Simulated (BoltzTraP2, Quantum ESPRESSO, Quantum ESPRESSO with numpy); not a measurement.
# AlAs: Seebeck coefficient, 300 K against p-type doping, fitted and tested on a withheld row

System: AlAs, 1 Al and 1 As in the cell, space group F-43m. Cell as run: a = 4.003, b = 4.003, c = 4.003 Å, angles 60.0, 60.0, 60.0°, 2 atoms. From the study “Carriers in AlAs”.

Method: DFT PBE, scalar-relativistic, plane waves, PseudoDojo norm-conserving pseudopotentials (Quantum ESPRESSO 7.5). Settings shared by all rows: cutoff 84 Ry. The valence top is 3-fold degenerate, so holes have several branches whose masses depend on direction. Spin–orbit coupling, left out here, would split a branch off, which lowers the hole density of states and the p-type Seebeck coefficient. Semilocal functionals usually give gaps that are too small, and light masses that are too light along with them. Spin–orbit coupling is left out, which can shift and split bands of the heavier elements.

Boltzmann transport in rigid bands with a constant relaxation time, without phonon drag. Mean of the diagonal.

The table, with one value held back:

```
p-type doping (cm⁻³)  Seebeck coefficient, 300 K (μV/K)
            1.000e17                                  ?
            1.000e18                              585.5
            3.000e18                              490.9
            1.000e19                              387.4
            3.000e19                              293.5
            1.000e20                              192.9
            3.000e20                              110.6
            1.000e21                               54.8
```

Fit the rows given and predict the Seebeck coefficient, 300 K at p-type doping = 1.000e17 cm⁻³.

**Law.** For a non-degenerate semiconductor the Seebeck coefficient moves by (k/e) ln 10 = 198 μV/K for each decade of carriers, a straight line in log10 n. Only rows with |S| over 200 μV/K (a picked bound, near the onset of degeneracy) and past any maximum of |S| are used. In symbols, S = c0 + c1 log10 n, with Seebeck coefficient, 300 K in μV/K.

**Fit.** Least squares on 4 rows: the means are 18.7385 for log10 n and 439.325 for the value; the sums about the means are Sxx = 1.22753 and Sxy = -242.707. So c1 = Sxy/Sxx = -197.72 and c0 = 439.325 − c1 × 18.7385 = 4144.3.

```
p-type doping (cm⁻³)  log10 n  computed     fit  computed − fit
            1.000e18       18     585.5  585.34            0.16
            3.000e18   18.477     490.9  491.03           -0.13
            1.000e19       19     387.4  387.62           -0.22
            3.000e19   19.477     293.5  293.31            0.19
```

The slope is -198 μV/K a decade, 100 % of the non-degenerate 198.

**Prediction.** At p-type doping = 1.000e17 cm⁻³, log10 n = 17, so the law predicts 783.06 μV/K. The computed value is 783.9 μV/K, 0.84 above the prediction (0.1 % of it). The row lies beyond the fitted rows, so this is an extrapolation. The miss is 4.7 times the rms residual of the fit, 0.18.

Wall times in the study that this comes from, which may hold more runs than are used here (Quantum ESPRESSO's pw.x, PBE, AlAs, 2 atoms, cutoff 84 Ry), all on 8 MPI ranks of Arm Neoverse N1, shared host:

| run | k-mesh | dense mesh | wall time |
| --- | --- | --- | --- |
| SCF | 6×6×6 | – | 7.3 s |
| SCF | 8×8×8 | – | 14 s |
| states at fixed density | 20×20×20 | 20×20×20 | 73 s |
| bands at fixed density | – | – | 67 s |

Each time is that of one step. Some steps read the files of earlier runs, which need not all be listed here.

[Launcher and loader lines and one remark on files are left out of these logs.]

[Logs are printed without paths, hosts, clocks, repeated set-up lines and the standing remarks that a program may print on its own settings, such as how far it seeks lower states.]

[Hosts, paths, dates, database ids (printed as entryN), source tags and the programs' standing remarks are cut or masked in the printed files.]
